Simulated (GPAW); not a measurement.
# Collinear magnetic orders of EuCo2P2 with GPAW, part 2 of 2

Aim: find out whether EuCo2P2 carries moments, and which collinear order costs least.

GPAW 26.7.0; PBE with U = 6 eV on Eu f; plane waves with GPAW's PAW setups, scalar-relativistic.

So far. Step 2 (Order 1, typed as ferro +++): After 17 cycles the largest moment stands at 6.76 μB.

### 3. Order 2, typed as antiferro q=(0,1/2,0) +-+-+-

An opposed order shows whether the pairs that it reverses prefer unlike signs.

The cell is doubled to 10 atoms to hold this order. Its mesh is chosen so that both cells sample the same points.

Contents of order2.py:

```python
import json
import numpy as np
from ase import Atoms
from ase.parallel import paropen, parprint
from gpaw import GPAW

atoms = Atoms(['Eu', 'Eu', 'Co', 'Co', 'Co', 'Co', 'P', 'P', 'P', 'P'],
    cell=[[-1.89075679, 1.89075679, 5.43495557],
         [3.78151357, -3.78151357, 10.86991114],
         [1.89075679, 1.89075679, -5.43495557]],
    scaled_positions=[[0.0, 0.0, 0.0],
         [0.0, 0.5, 0.0],
         [0.75, 0.125, 0.5],
         [0.75, 0.625, 0.5],
         [0.25, 0.375, 0.5],
         [0.25, 0.875, 0.5],
         [0.64789882, 0.32394941, 0.0],
         [0.64789882, 0.82394941, 0.0],
         [0.35210118, 0.17605059, 0.0],
         [0.35210118, 0.67605059, 0.0]],
    pbc=True,
    magmoms=[7.0, -7.0, 2.0, -2.0, 2.0, -2.0, 0.0, 0.0, 0.0, 0.0])
atoms.calc = GPAW(mode={'name': 'pw', 'ecut': 700},
    xc='PBE',
    kpts={'size': (12, 6, 12), 'gamma': True},
    occupations={'name': 'fermi-dirac', 'width': 0.05},
    convergence={'density': 1e-05, 'energy': 1e-05},
    maxiter=200,
    setups={'Eu': ':f,6.0'},
    symmetry={'tolerance': 1e-4},
    txt='order2.txt')
e = atoms.get_potential_energy(force_consistent=True)
res = {'free_energy': e, 'energy_sigma0': atoms.get_potential_energy(), 'fermi_energy': atoms.calc.get_fermi_level()}
res['moments'] = atoms.get_magnetic_moments().tolist()
res['total'] = atoms.get_magnetic_moment()
parprint('site moments (muB):', np.round(res['moments'], 3))
parprint(f"total moment: {res['total']:.3f} muB")
parprint(f'free energy: {e:.6f} eV')
atoms.calc.write('order2.gpw')
with paropen('results.json', 'w') as f:
    json.dump(res, f)
```

Launch:

```sh
$ OMP_NUM_THREADS=1 mpirun -n 4 gpaw python order2.py > order2.log
```

Numbers of over 12 decimals in the logs are rounded to 6 here.

The program printed:

```text
UserWarning: The angles between your unit-cell vectors are 143.6, 143.6 and 52.4 degrees.  Results may be wrong!  Please Niggli-reduce your unit-cell so that the angles are closer to 90 degrees:

  from ase.build import niggli_reduce
  niggli_reduce(atoms)

UserWarning: The angles between your unit-cell vectors are 143.6, 143.6 and 52.4 degrees.  Results may be wrong!  Please Niggli-reduce your unit-cell so that the angles are closer to 90 degrees:

  from ase.build import niggli_reduce
  niggli_reduce(atoms)

UserWarning: The angles between your unit-cell vectors are 143.6, 143.6 and 52.4 degrees.  Results may be wrong!  Please Niggli-reduce your unit-cell so that the angles are closer to 90 degrees:

  from ase.build import niggli_reduce
  niggli_reduce(atoms)

UserWarning: The angles between your unit-cell vectors are 143.6, 143.6 and 52.4 degrees.  Results may be wrong!  Please Niggli-reduce your unit-cell so that the angles are closer to 90 degrees:

  from ase.build import niggli_reduce
  niggli_reduce(atoms)

--- order2.txt ---
Input parameters:
  mode=PW(ecut=700),
  convergence={'density': 1e-05, 'energy': 1e-05},
  kpts=MonkhorstPack(size=(12, 6, 12), gamma=True),
  maxiter=200,
  occupations=Occupations(name='fermi-dirac', width=0.05),
  setups={'Eu': ':f,6.0'},
  symmetry=Symmetry(tolerance=0.0001),
  xc=XC(name='PBE')

Diagonalizing LCAO Hamiltonian
Converting LCAO to pw mode

            P

            PCo
                Co
        P

        P   Eu
          Co
             Co

        Eu

Atoms  # Å, Bohr magnetons
|   | symbol |         x |         y |         z |    initial magnetic moments |
|---|--------|-----------|-----------|-----------|-----------------------------|
| 0 |     Eu |  0.000000 |  0.000000 |  0.000000 | ( 0.0000,  0.0000,  7.0000) |
| 1 |     Eu |  1.890757 | -1.890757 |  5.434956 | ( 0.0000,  0.0000, -7.0000) |
| 2 |     Co | -0.000000 |  1.890757 |  2.717478 | ( 0.0000,  0.0000,  2.0000) |
| 3 |     Co |  1.890757 |  0.000000 |  8.152433 | ( 0.0000,  0.0000, -2.0000) |
| 4 |     Co |  1.890757 |  0.000000 |  2.717478 | ( 0.0000,  0.0000,  2.0000) |
| 5 |     Co |  3.781514 | -1.890757 |  8.152433 | ( 0.0000,  0.0000, -2.0000) |
| 6 |      P | -0.000000 |  0.000000 |  7.042603 | ( 0.0000,  0.0000,  0.0000) |
| 7 |      P |  1.890757 | -1.890757 | 12.477558 | ( 0.0000,  0.0000,  0.0000) |
| 8 |      P | -0.000000 |  0.000000 |  3.827309 | ( 0.0000,  0.0000,  0.0000) |
| 9 |      P |  1.890757 | -1.890757 |  9.262264 | ( 0.0000,  0.0000,  0.0000) |

Number of symmetries: 1

BZ-sampling:
  Number of BZ points: 864
  Number of IBZ points: 436

  Monkhorst-Pack size: [12, 6, 12]
  Monkhorst-Pack shift: [0.041667, 0.083333, 0.041667]

Plane wave coefficients: 6573
Cutoff: 700.0 eV

Spin-components: 2 (collinear spins)
Bands:           58
Projectors:      60
Spin-degeneracy: 1
Datatype:        complex128

Parallelization:
  kpt:    4
  domain: 1
  band:   1

Density:
  Valence electrons: 90.0
  Components: 2
  Grid points: [40 75 40]
  Charge: 0.0  # |e|

Potential:
  Grid points: [40 75 40]

[... setups left out ...]
Reference energy: -778984.117481  # eV

convergence criteria:
- Maximum integral of absolute [dens]ity change: 1e-05 electrons / valence electron
- Maximum [total energy] change in last 3 cyles: 1e-05 eV / valence electron
- Maximum integral of absolute [eigenst]ate change: 4e-08 eV^2 / valence electron
maximum number of iterations: 200

SCF iterations
|iter     |      energy | eigst |  dens |  magmom |
|---------|-------------|-------|-------|---------|
|iter:   1|       0s |  -84.308673 | +1.24 |       |  -0.0000|
|iter:   2|     331s |  -81.845513 | +0.21 | -0.66 |  +0.0000|
|iter:   3|     659s |  -81.812576 | -0.74 | -1.03 |  +0.0000|
|iter:   4|     987s |  -81.767222 | -0.57 | -1.05 |  +0.0000|
|iter:   5|    1315s |  -82.360895 | -0.87 | -1.27 |  -0.0000|
|iter:   6|    1644s |  -82.192965 | -1.03 | -1.25 |  +0.0001|
|iter:   7|    1967s |  -82.370979 | -1.53 | -1.53 |  +0.0000|
|iter:   8|    2292s |  -82.541137 | -1.47 | -1.74 |  +0.0003|
|iter:   9|    2616s |  -82.741373 | -1.29 | -1.62 |  +0.0028|
|iter:  10|    2941s |  -83.058673 | -1.09 | -1.54 |  -0.0083|
```

It took 61 min on 4 MPI ranks of Arm Neoverse V1, shared host; peak memory 8.4 GiB.

The run was cut off at its time limit.

The skewed cell forces a large grid; a reduced cell would run far faster.

### 4. Order 3, typed as no spin polarisation

A run without seeds gives the energy of the state without moments.

Contents of nospin.py:

```python
import json
import numpy as np
from ase import Atoms
from ase.parallel import paropen, parprint
from gpaw import GPAW

atoms = Atoms(['Eu', 'Co', 'Co', 'P', 'P'],
    cell=[[-1.89075679, 1.89075679, 5.43495557],
         [1.89075679, -1.89075679, 5.43495557],
         [1.89075679, 1.89075679, -5.43495557]],
    scaled_positions=[[0.0, 0.0, 0.0],
         [0.75, 0.25, 0.5],
         [0.25, 0.75, 0.5],
         [0.64789882, 0.64789882, 0.0],
         [0.35210118, 0.35210118, 0.0]],
    pbc=True)
atoms.calc = GPAW(mode={'name': 'pw', 'ecut': 700},
    xc='PBE',
    kpts={'size': (12, 12, 12), 'gamma': True},
    occupations={'name': 'fermi-dirac', 'width': 0.05},
    convergence={'density': 1e-05, 'energy': 1e-05},
    maxiter=200,
    setups={'Eu': ':f,6.0'},
    symmetry={'tolerance': 1e-4},
    txt='nospin.txt')
e = atoms.get_potential_energy(force_consistent=True)
res = {'free_energy': e, 'energy_sigma0': atoms.get_potential_energy(), 'fermi_energy': atoms.calc.get_fermi_level()}
parprint(f'free energy: {e:.6f} eV')
atoms.calc.write('nospin.gpw')
with paropen('results.json', 'w') as f:
    json.dump(res, f)
```

Launch:

```sh
$ OMP_NUM_THREADS=1 mpirun -n 4 gpaw python nospin.py > nospin.log
```

The program printed:

```text
UserWarning: The angles between your unit-cell vectors are 143.6, 143.6 and 52.4 degrees.  Results may be wrong!  Please Niggli-reduce your unit-cell so that the angles are closer to 90 degrees:

  from ase.build import niggli_reduce
  niggli_reduce(atoms)

[...]
|          0 |       -31.368 |     2.000 |
|        ... |               |           |
|         15 |         7.130 |     2.000 |
|         16 |         8.874 |     2.000 |
|         17 |         9.015 |     2.000 |
|         18 |         9.404 |     2.000 |
[...]
|         27 |        12.786 |     0.000 |
|         28 |        12.786 |     0.000 |
|         29 |        13.732 |     0.000 |
|         30 |        14.255 |     0.000 |

No gap
No difference between direct/indirect transitions


[key lines of the parts left out:]
Free energy:     -31.463105
Converged in 35 steps
dipole moment: (-20.987637, -20.987637, -1.703107)  # |e|*Ang
Fermi level: 10.582
```

Elapsed: 9 min, on 4 MPI ranks; peak memory 1.7 GiB; 36 min of CPU time.

This step gave:

```
final state : non-magnetic (no spin polarisation)
```

It lies 3292 meV a seeded atom over the first start.

### 5. Energies of the orders

These are free energies at a smearing of 0.05 eV, so its entropy term is in the differences. They are divided by the number of seeded atoms, so that cells of unlike size compare. Wavevectors q in the names are fractions of the reciprocal vectors of the first run's cell.

Orders:

```tsv
start	final state	typed order kept	energy over the lowest (meV a seeded atom)	largest site moment (μB)	net moment (μB a primitive cell)	mesh matched	CPU time (s)
ferro +++	ferromagnetic	yes	0	6.757	8.034	yes	2583
no spin polarisation	non-magnetic	-	3292	0	0	yes	2154
```

### 6. Outcome

| Item | Value |
| --- | --- |
| lower run | with moments |
| largest site moment | 6.76 μB |
| next state | non-magnetic, 3292 meV a seeded atom higher |
| run without spin seeds, over the lowest | 3292 meV a seeded atom |

In words: No opposed order could be compared. The parallel start holds moments up to 6.76 μB. 1 start gave no converged result and is missing from the ranking; a lower order may hide there. Under a U a spinless open shell is left with part-filled orbitals, which the U penalises, so its energy is no clean measure of what the moments gain. No antiferromagnetic order was obtained, so the session says nothing on how the moments order. Computed site moments are spin alone, inside the augmentation sphere; measured ones also hold the orbital part and what lies outside the sphere, and fluctuations can lower them. The f shell is half filled, so the spin-only picture is fair.

Calculation against experiment:

| quantity | measured | PBE with U = 6 eV on Eu f |
| --- | --- | --- |
| moment (Eu) (μB) | 6.9 | 6.76 (-2.1 %) |

Measured values from arxiv:1512.02958 (2015).

How well it matches: The moment is off by -2.1 %. No cell relaxation is part of this session.

[Logs and program files are shortened in this print: banners, set-up blocks, solver, clock and traceback lines can be left out without a mark of their own.]

[Logs are printed without paths, hosts, clocks, repeated set-up lines and the standing remarks that a program may print on its own settings, such as how far it seeks lower states.]

[Hosts, paths, dates, database ids (printed as entryN), source tags and the programs' standing remarks are cut or masked in the printed files.]

[Where a cell is said to come from a database of computed structures, the database is the Materials Project.]
